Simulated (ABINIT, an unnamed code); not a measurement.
VBiO4 (Clinobisvanite), treated twice.

It takes space group C2/c (No. 15, monoclinic). The conventional cell has a = 7.247 Å, b = 11.697 Å, c = 5.090 Å, α = 90.00°, β = 134.22°, γ = 90.00°. V has 4 O at 1.69 to 1.77 Å nearest. Nearest to Bi lie 8 O at 2.35 to 2.63 Å. Nearest to O lie 1 V at 1.77 Å and 2 Bi at 2.35 to 2.37 Å. Nearest to O lie 1 V at 1.69 Å and 2 Bi at 2.52 to 2.63 Å. Farther neighbours and most contacts between anions are not listed.

```cif
data_structure
_symmetry_space_group_name_H-M 'P 1'
_symmetry_Int_Tables_number 1
_cell_length_a 6.8802
_cell_length_b 6.8802
_cell_length_c 5.0898
_cell_angle_alpha 111.552
_cell_angle_beta 111.552
_cell_angle_gamma 116.438
_cell_volume 154.60
loop_
_atom_site_label
_atom_site_type_symbol
_atom_site_fract_x
_atom_site_fract_y
_atom_site_fract_z
_atom_site_occupancy
V1 V 0.87000 0.13000 0.75000 1
V2 V 0.13000 0.87000 0.25000 1
Bi3 Bi 0.36650 0.63350 0.75000 1
Bi4 Bi 0.63350 0.36650 0.25000 1
O5 O 0.93830 0.35470 0.63880 1
O6 O 0.64530 0.06170 0.86120 1
O7 O 0.06170 0.64530 0.36120 1
O8 O 0.35470 0.93830 0.13880 1
O9 O 0.81130 0.70990 0.87960 1
O10 O 0.29010 0.18870 0.62040 1
O11 O 0.18870 0.29010 0.12040 1
O12 O 0.70990 0.81130 0.37960 1
```

The cell and positions come from the Crystallography Open Database and are kept as given unless a step says otherwise. Spin-orbit coupling is left out unless a run names it.

The first (ABINIT, G0W0 on LDA, norm-conserving files, 2×2×4 mesh, 134 bands, screening to 98 eV, Godby-Needs plasmon pole) moved the gap on the mesh from 2.32 eV to 3.71 eV.

**Question.** What gap does the second give (ABINIT, G0W0 on LDA, norm-conserving files, 2×2×4 mesh, 241 bands, screening to 149.7 eV, Godby-Needs plasmon pole)?

3.70 eV, that is −0.01 eV from the first. More bands and a higher cutoff deepen the correlation part, unequally for the two edges.

The 2×2×4 mesh is coarse for this cell, which bears on the long-range parts of exchange and screening.

Where an edge is built on 6p states of lead, bismuth or thallium, scalar-relativistic gaps usually stand too wide, by a few tenths to over one eV.

Wall times in the study that this comes from, which may hold more runs than are used here (ABINIT, LDA, VBiO4, 12 atoms, cutoff 42 Ha), all on 8 MPI ranks of Arm Neoverse V2, shared host:

| run | k-mesh | bands | screening cutoff | frequencies | wall time |
| --- | --- | --- | --- | --- | --- |
| SCF | 4×4×4 | – | – | – | 4.1 min |
| states at fixed density | 2×2×4 | 265 | – | – | 6.6 min |
| screening | 2×2×4 | 134 | 3.6 Ha | plasmon pole | 4.6 min |
| G0W0 self-energy | 2×2×4 | 134 | 3.6 Ha | plasmon pole | 28 s |
| screening | 2×2×4 | 241 | 5.5 Ha | plasmon pole | 12 min |
| G0W0 self-energy | 2×2×4 | 241 | 5.5 Ha | plasmon pole | 1.7 min |

Each time is that of one step. Some steps read the files of earlier runs, which need not all be listed here.

[Paths, hosts, dates, memory and timing lines, banners, echoed tables and standing remarks are left out of the program output.]

[Logs are printed without paths, hosts, clocks, repeated set-up lines and the standing remarks that a program may print on its own settings, such as how far it seeks lower states.]

[Runs of the session that timed out or met a known fault of the program may be left out.]

[Hosts, paths, dates, database ids (printed as entryN), source tags and the programs' standing remarks are cut or masked in the printed files.]

[G0W0 gaps are taken among the corrected bands and points alone; a level outside them can change the order at an edge.]

[Where the unnamed code stands beside ABINIT at settings called matched, ABINIT's density can come from a denser mesh and the files from another edition; pairs whose starting gaps differed by over 0.03 eV were left out, so agreement reads better than it is.]
